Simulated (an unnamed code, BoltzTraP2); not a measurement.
# MgO: deformation potentials from strained cells

Wanted: volume and shear deformation potentials of MgO, with elastic constants from the same runs. The cell was relaxed beforehand at this level; its volume lies 2.8 % under that of the starting entry.

Method: DFT PBEsol, scalar-relativistic, plane waves, PAW, in the unnamed code.

### Step 1. The structure

It takes space group P-6m2 (No. 187, hexagonal). The conventional cell has a = 2.909 Å, b = 2.909 Å, c = 2.657 Å, α = 90.00°, β = 90.00°, γ = 120.00°. Mg has 6 O at 2.14 Å nearest. O has 6 Mg at 2.14 Å nearest. Farther neighbours and most contacts between anions are not listed.

### Step 2. Tight relaxation

The runs that follow take small differences, which need a base closer to rest than an ordinary relaxation gives.

input.yaml reads:

```yaml
crystal:
  lattice:
    - [2.9089386676, -2.858e-07, 0.0]
    - [-1.4544690863, 2.5192149271, 0.0]
    - [0.0, 0.0, 2.6572080787]
  atoms:
    - { symbol: Mg, position: [0.0, 0.0, 0.0] }
    - { symbol: O, position: [0.3333333333, 0.6666666667, 0.5] }
kpoints:
  mp_grid: { grid: [9, 9, 8] }
hamiltonian:
  xc: pbesol
scf:
  occupations: { method: fixed }
output:
  forces: true
  stress: true
  eigenvalues: true
relax:
  adjacent_minimum: "off"
  f_tol: 0.001
  max_steps: 60
  cell: { stress_tol: 0.01 }
```

Command:

```sh
dft run input.yaml --threads 2 --pin off --max-ram 5120MiB --backend cpu --events-out ev --progress --plain --runs-dir out
```

Numbers of over 12 decimals in the logs are rounded to 6 here.

The log of the run:

```text
Engine: dft, aarch64-unknown-linux-gnu
Pseudopotentials: kind: paw
Pseudopotential: Mg, paw, valence charge 10, recommended cutoff 420 eV (normal), Mg.paw
Pseudopotential: O, paw, valence charge 6, recommended cutoff 420 eV (normal), O.paw
Functional definition: PBEsol
  exchange = pbesol_x
  correlation = pbesol_c
Crystal: 2 atoms, lattice volume = 19.473 Å³
[...]
--- Relaxed structure (1 steps of the walk, 1 accepted, 1 SCFs on fresh bases) ---
  F+E_penalty+E_count = -2475.18779081 eV   max|allowed force component| = 8.471e-17 eV/Å   (the final SCF, on the basis selected at the relaxed cell)
  cell:  # Å, volume = 19.4727 Å³
    - [2.908939, -2.8579419172418747e-7, 0.0]
    - [-1.454469, 2.519215, 0.0]
    - [0.0, 0.0, 2.6572080787]
  atoms:
    - { symbol: Mg, position: [0.0, -3.700743415524894e-17, 0.0] }
    - { symbol: O, position: [0.333333, 0.666667, 0.500000] }
[key lines of the parts left out:]
SCF converged after 5 iterations
Free energy (F): -2475.187791 eV
Fermi energy:    8.137430 eV
P = ⅓ Tr σ = -0.0067 GPa (-0.067 kbar)
```

Elapsed: 1.9 s, on 2 threads of Arm Neoverse V2, shared host; peak memory 0.27 GiB; 3.6 s of CPU time.

Little changed from the start: no atom moved by 0.005 Å and no cell edge by 0.1 %.

A gap read on the k-mesh alone can miss the band edges.

Numbers from this step:

| Property | Result |
| --- | --- |
| free energy | -2475.1878 eV |
| pressure | -0.006722 GPa |
| energy per atom | -1237.5939 eV |
| volume per atom | 9.736 Å³ |
| VBM k | 0.3333, 0.3333, 0 |
| CBM k | 0, 0, 0 |
| gap on the ground-state mesh | 3.141 eV |
| direct gap on the ground-state mesh | 3.556 eV |

### Step 3. Effective masses

The curvature is taken from levels at small steps around each extremum, in 13 directions and at two step lengths.

input.yaml, the sections that differ from step 2:

```yaml
scf:
  occupations: { method: gaussian, width: 0.01 }
  n_extra_bands: 8
output:
  eigenvalues: true
  eigenstates:
    kpoints:
      - [0.0, 0.0, 0.0]
      - [0.003703776, -0.001851888, 0.0]
      - [0.0, 0.003207564, 0.0]
      - [0.0, 0.0, 0.003383262]
      - [0.002618965, 0.000958608, 0.0]
      - [0.002618965, -0.003577573, 0.0]
      - [0.002618965, -0.001309482, 0.002392328]
      - [0.002618965, -0.001309482, -0.002392328]
      [... 151 more points cut here ...]
checkpoint:
  read: start.run
  write: ck
  compress: false
  write_wavefunctions: false
  write_every: 100000
# crystal, kpoints, hamiltonian: as in step 2
# relax: removed
```

The log of the run:

```text
Warning: checkpoint.read: basis.xc_grid differs: saved 2, current 1 (points along each axis for each point of the dense box; where the key is left out runs that use forces, runs that use the stress, dielectric runs by a finite field, finite-displacement phonons, runs of phonons.displacement_patterns under a GGA or a meta-GGA, phonons by method: dfpt, dielectric runs by the response, runs on support functions, runs on [...]
[...]
--- Band table (eV; the first three rows and the last of 60) ---
  k-point 0: bands = [... 4 lower, -9.3668, 7.5293, 7.5293, 7.7233, 11.2790, 19.9590, 23.8757, 23.8757, ... 4 higher]
  k-point 1: bands = [... 4 lower, -9.2169, 6.6007, 7.6016, 7.6016, 12.1327, 20.1190, 24.0726, 24.0726, ... 4 higher]
  k-point 2: bands = [... 4 lower, -8.8267, 4.7051, 7.7814, 7.7814, 13.5791, 19.8744, 24.6378, 24.6378, ... 4 higher]
  k-point 59: bands = [... 4 lower, -7.3408, 4.5143, 5.5552, 5.5691, 14.4304, 18.8570, 21.7945, 22.9689, ... 4 higher]
[key lines of the parts left out:]
SCF converged after 6 iterations
Free energy (F): -2475.187803 eV
Fermi energy:    9.708201 eV
```

Wall time 2.6 s (2 threads); peak memory 0.26 GiB; 5 s of CPU time.

Numbers from this step:

* gap: 3.142 eV
* gap on the ground-state mesh: 3.142 eV
* least direct gap at the extrema: 3.556 eV

Principal masses from central differences at 0.008 and 0.03 1/Å; none where several bands meet, where no mass tensor could be fitted or where the gap at the point is too small for a parabola. Band extrema:

| band | point | k1 | k2 | k3 | valleys in the zone | degeneracy | E - E_VBM (eV) | direct gap there (eV) | m1 (m_e) | m2 (m_e) | m3 (m_e) | DOS mass of one valley (m_e) | conductivity mass (m_e) | non-parabolicity (1/eV) |
| --- | --- | --- | --- | --- | --- | --- | --- | --- | --- | --- | --- | --- | --- | --- |
| conduction | Γ | 0 | 0 | 0 | 1 | 1 | 3.142 | 3.556 | 0.289 | 0.309 | 0.309 | 0.302 | 0.302 | - |
| valence | K | 0.3333 | 0.3333 | 0 | 2 | 1 | 0 | 8.507 | 0.461 | 12 | 12 | 4.05 | 1.29 | - |
| valence | A | 0 | 0 | -0.5 | 1 | 2 | -0.0853 | 8.512 | - | - | - | - | - | - |

The refined gap is 3.142 eV, within a few meV of the value on the ground-state mesh.

### Step 4. Strained cell: uniform, +0.5 %

Uniform scaling of the cell gives the volume potentials and the stiffness against it.

The cell differs from the one that the last finished run ended in (a 2.909 → 2.923 Å, b 2.909 → 2.923 Å, c 2.657 → 2.670 Å).

input.yaml reads:

```yaml
crystal:
  lattice:
    - [2.9234833609, -2.872e-07, 0.0]
    - [-1.4617414317, 2.5318110017, 0.0]
    - [0.0, 0.0, 2.6704941191]
  atoms:
    - { symbol: Mg, position: [0.0, 0.0, 0.0] }
    - { symbol: O, position: [0.3333333333, 0.6666666667, 0.5] }
kpoints:
  mp_grid: { grid: [9, 9, 8] }
hamiltonian:
  xc: pbesol
scf:
  occupations: { method: gaussian, width: 0.01 }
  n_extra_bands: 6
output:
  forces: true
  stress: true
  eigenvalues: true
  eigenstates: { kpoints: [[0.0, 0.0, 0.0], [0.333333333, 0.333333333, 0.0]] }
  write_potential: true
  volumetric_format: npy
```

The log of the run:

```text
[...]
Crystal: 2 atoms, lattice volume = 19.766 Å³
Basis set: ecut = 420 eV, 393 PW (Γ), exchange–correlation on 40×40×36 points (8 copies of the dense FFT grid, shifted against one another)
Bands: 14, of which v1, the nominal top of the filled ones, is band 8 counted from 1 (7 counted from 0)
Symmetry: 12 space group operations
[...]
k-points: 60 of 648 (time reversal used)
[...]
k-point 0: bands = [... 4 lower, -9.4719, 7.3550, 7.3550, 7.5412, 10.9811, 19.7247, 23.5659, 23.5659, ... 2 higher]
  k-point 1: bands = [... 4 lower, -9.3261, 6.4259, 7.4260, 7.4260, 11.8375, 19.8634, 23.7648, 23.7648, ... 2 higher]
  k-point 2: bands = [... 4 lower, -8.9465, 4.5561, 7.6032, 7.6032, 13.2805, 19.5791, 24.3365, 24.3365, ... 2 higher]
  k-point 59: bands = [... 4 lower, -7.5026, 4.3836, 5.4198, 5.4231, 14.2082, 18.5220, 21.4434, 22.6606, ... 2 higher]
[key lines of the parts left out:]
SCF converged after 6 iterations
Free energy (F): -2475.185769 eV
Fermi energy:    9.466668 eV
P = ⅓ Tr σ = -2.1231 GPa (-21.231 kbar)
```

Run time: 1.2 s. Hardware: 2 threads; peak memory 0.26 GiB.

From the run's Fermi level; bands 1 to 8 are filled. Levels at the listed points:

| k1 | k2 | k3 | band 6 (eV) | band 7 (eV) | band 8 (eV) | band 9 (eV) | band 10 (eV) | band 11 (eV) |
| --- | --- | --- | --- | --- | --- | --- | --- | --- |
| 0 | 0 | 0 | -2.112 | -2.112 | -1.925 | 1.514 | 10.26 | 14.1 |
| 0.3333 | 0.3333 | 0 | -5.265 | -5.264 | -1.514 | 6.913 | 9.87 | 10.05 |

The pressure is -2.12 GPa.

The run ends at a pressure of -2.12 GPa.

### Step 5. Strained cell: uniform, -0.5 %

The same strain reversed: the difference of the two runs gives the linear term.

The cell differs from the one that the last finished run ended in (a 2.923 → 2.894 Å, b 2.923 → 2.894 Å, c 2.670 → 2.644 Å).

input.yaml, as its differences from that of step 4:

```diff
@@ -2,5 +2,5 @@
   lattice:
-    - [2.9234833609, -2.872e-07, 0.0]
-    - [-1.4617414317, 2.5318110017, 0.0]
-    - [0.0, 0.0, 2.6704941191]
+    - [2.8943939743, -2.844e-07, 0.0]
+    - [-1.4471967409, 2.5066188525, 0.0]
+    - [0.0, 0.0, 2.6439220383]
   atoms:
```

The log of the run:

```text
[...]
Crystal: 2 atoms, lattice volume = 19.182 Å³
Basis set: ecut = 420 eV, 393 PW (Γ), exchange–correlation on 40×40×36 points (8 copies of the dense FFT grid, shifted against one another)
Bands: 14, of which v1, the nominal top of the filled ones, is band 8 counted from 1 (7 counted from 0)
Symmetry: 12 space group operations
[...]
k-points: 60 of 648 (time reversal used)
[...]
k-point 0: bands = [... 4 lower, -9.2597, 7.7071, 7.7071, 7.9092, 11.5830, 20.1967, 24.1902, 24.1902, ... 2 higher]
  k-point 1: bands = [... 4 lower, -9.1059, 6.7787, 7.7805, 7.7805, 12.4341, 20.3781, 24.3850, 24.3850, ... 2 higher]
  k-point 2: bands = [... 4 lower, -8.7047, 4.8575, 7.9638, 7.9638, 13.8838, 20.1747, 24.9434, 24.9434, ... 2 higher]
  k-point 59: bands = [... 4 lower, -7.1758, 4.6479, 5.6904, 5.7224, 14.6565, 19.1978, 22.1524, 23.2831, ... 2 higher]
[key lines of the parts left out:]
SCF converged after 6 iterations
Free energy (F): -2475.185768 eV
Fermi energy:    9.954729 eV
P = ⅓ Tr σ = 2.2564 GPa (22.564 kbar)
```

Elapsed: 1.2 s, on 2 threads; peak memory 0.26 GiB.

From the run's Fermi level; bands 1 to 8 are filled. Levels at the listed points:

| k1 | k2 | k3 | band 6 (eV) | band 7 (eV) | band 8 (eV) | band 9 (eV) | band 10 (eV) | band 11 (eV) |
| --- | --- | --- | --- | --- | --- | --- | --- | --- |
| 0 | 0 | 0 | -2.248 | -2.248 | -2.046 | 1.628 | 10.24 | 14.24 |
| 0.3333 | 0.3333 | 0 | -5.503 | -5.478 | -1.628 | 6.958 | 10.1 | 10.27 |

The pressure is 2.26 GPa.

The run ends at a pressure of 2.26 GPa.

### Step 6. Strained cell: along x, +0.5 %

A stretch along x gives the potentials and stresses for that axis.

The cell differs from the one that the last finished run ended in (a 2.894 → 2.923 Å, b 2.894 → 2.913 Å, c 2.644 → 2.657 Å).

input.yaml, the sections that differ from step 5:

```yaml
crystal:
  lattice:
    - [2.9234833609, -2.858e-07, 0.0]
    - [-1.4617414317, 2.5192149271, 0.0]
    - [0.0, 0.0, 2.6572080787]
  atoms:
    - { symbol: Mg, position: [0.0, 0.0, 0.0] }
    - { symbol: O, position: [0.3333333333, 0.6666666667, 0.5] }
relax:
  adjacent_minimum: "off"
  f_tol: 0.002
  max_steps: 30
# kpoints, hamiltonian, scf, output: as in step 5
```

The log of the run:

```text
[...]
k-point 124: bands = [... 4 lower, -7.5829, 4.0262, 5.3146, 6.7167, 14.5748, 20.6118, 20.6179, 22.2907, ... 2 higher]
--- Relaxed structure (1 steps of the walk, 1 accepted, 0 SCFs on fresh bases) ---
  F+E_penalty+E_count = -2475.18726433 eV   max|allowed force component| = 1.801e-3 eV/Å
  atoms:
    - { symbol: Mg, position: [1.3877787807814457e-17, 0.0, 0.0] }
    - { symbol: O, position: [0.333333, 0.6666666667, 0.5] }
[key lines of the parts left out:]
SCF converged after 6 iterations
Free energy (F): -2475.187264 eV
Fermi energy:    9.638171 eV
P = ⅓ Tr σ = -0.6651 GPa (-6.651 kbar)
```

Wall time 2.2 s (2 threads); peak memory 0.3 GiB; 4.2 s of CPU time.

Hardly anything moved in the relaxation; the energy changed by under 0.2 meV an atom.

From the run's Fermi level; bands 1 to 8 are filled. Levels at the listed points:

| k1 | k2 | k3 | band 6 (eV) | band 7 (eV) | band 8 (eV) | band 9 (eV) | band 10 (eV) | band 11 (eV) |
| --- | --- | --- | --- | --- | --- | --- | --- | --- |
| 0 | 0 | 0 | -2.195 | -2.167 | -1.953 | 1.545 | 10.26 | 14.04 |
| 0.3333 | 0.3333 | 0 | -5.362 | -5.352 | -1.545 | 6.915 | 9.912 | 10.15 |

### Step 7. Strained cell: along x, -0.5 %

The opposite sign, so that central differences cancel the even orders.

The cell differs from the one that the last finished run ended in (a 2.923 → 2.894 Å, b 2.913 → 2.905 Å, γ 120.1 → 119.9°).

input.yaml, as its differences from that of step 6:

```diff
@@ -2,4 +2,4 @@
   lattice:
-    - [2.9234833609, -2.858e-07, 0.0]
-    - [-1.4617414317, 2.5192149271, 0.0]
+    - [2.8943939743, -2.858e-07, 0.0]
+    - [-1.4471967409, 2.5192149271, 0.0]
     - [0.0, 0.0, 2.6572080787]
```

The log of the run:

```text
[...]
Crystal: 2 atoms, lattice volume = 19.375 Å³
Basis set: ecut = 420 eV, 393 PW (Γ), exchange–correlation on 40×40×36 points (8 copies of the dense FFT grid, shifted against one another)
Bands: 14, of which v1, the nominal top of the filled ones, is band 8 counted from 1 (7 counted from 0)
Symmetry: 4 space group operations
[...]
k-point 124: bands = [... 4 lower, -7.4739, 4.1240, 5.3953, 6.8307, 14.7191, 20.8229, 20.8842, 22.4516, ... 2 higher]
--- Relaxed structure (3 steps of the walk, 3 accepted, 0 SCFs on fresh bases) ---
  F+E_penalty+E_count = -2475.18729895 eV   max|allowed force component| = 3.622e-6 eV/Å
  atoms:
    - { symbol: Mg, position: [6.472683197401434e-5, 0.000129454, 0.0] }
    - { symbol: O, position: [0.333269, 0.666537, 0.500000] }
[key lines of the parts left out:]
SCF converged after 6 iterations
Free energy (F): -2475.187299 eV
Fermi energy:    9.778669 eV
P = ⅓ Tr σ = 0.6733 GPa (6.733 kbar)
```

It took 5.5 s on 2 threads; peak memory 0.3 GiB.

Hardly anything moved in the relaxation; the energy changed by under 0.2 meV an atom.

From the run's Fermi level; bands 1 to 8 are filled. Levels at the listed points:

| k1 | k2 | k3 | band 6 (eV) | band 7 (eV) | band 8 (eV) | band 9 (eV) | band 10 (eV) | band 11 (eV) |
| --- | --- | --- | --- | --- | --- | --- | --- | --- |
| 0 | 0 | 0 | -2.191 | -2.162 | -2.017 | 1.596 | 10.25 | 14.18 |
| 0.3333 | 0.3333 | 0 | -5.406 | -5.386 | -1.596 | 6.956 | 10.06 | 10.18 |

(Continued in part 2 of 2.)

[Launcher and loader lines and one remark on files are left out of these logs.]

[Logs are printed without paths, hosts, clocks, repeated set-up lines and the standing remarks that a program may print on its own settings, such as how far it seeks lower states.]

[Hosts, paths, dates, database ids (printed as entryN), source tags and the programs' standing remarks are cut or masked in the printed files.]
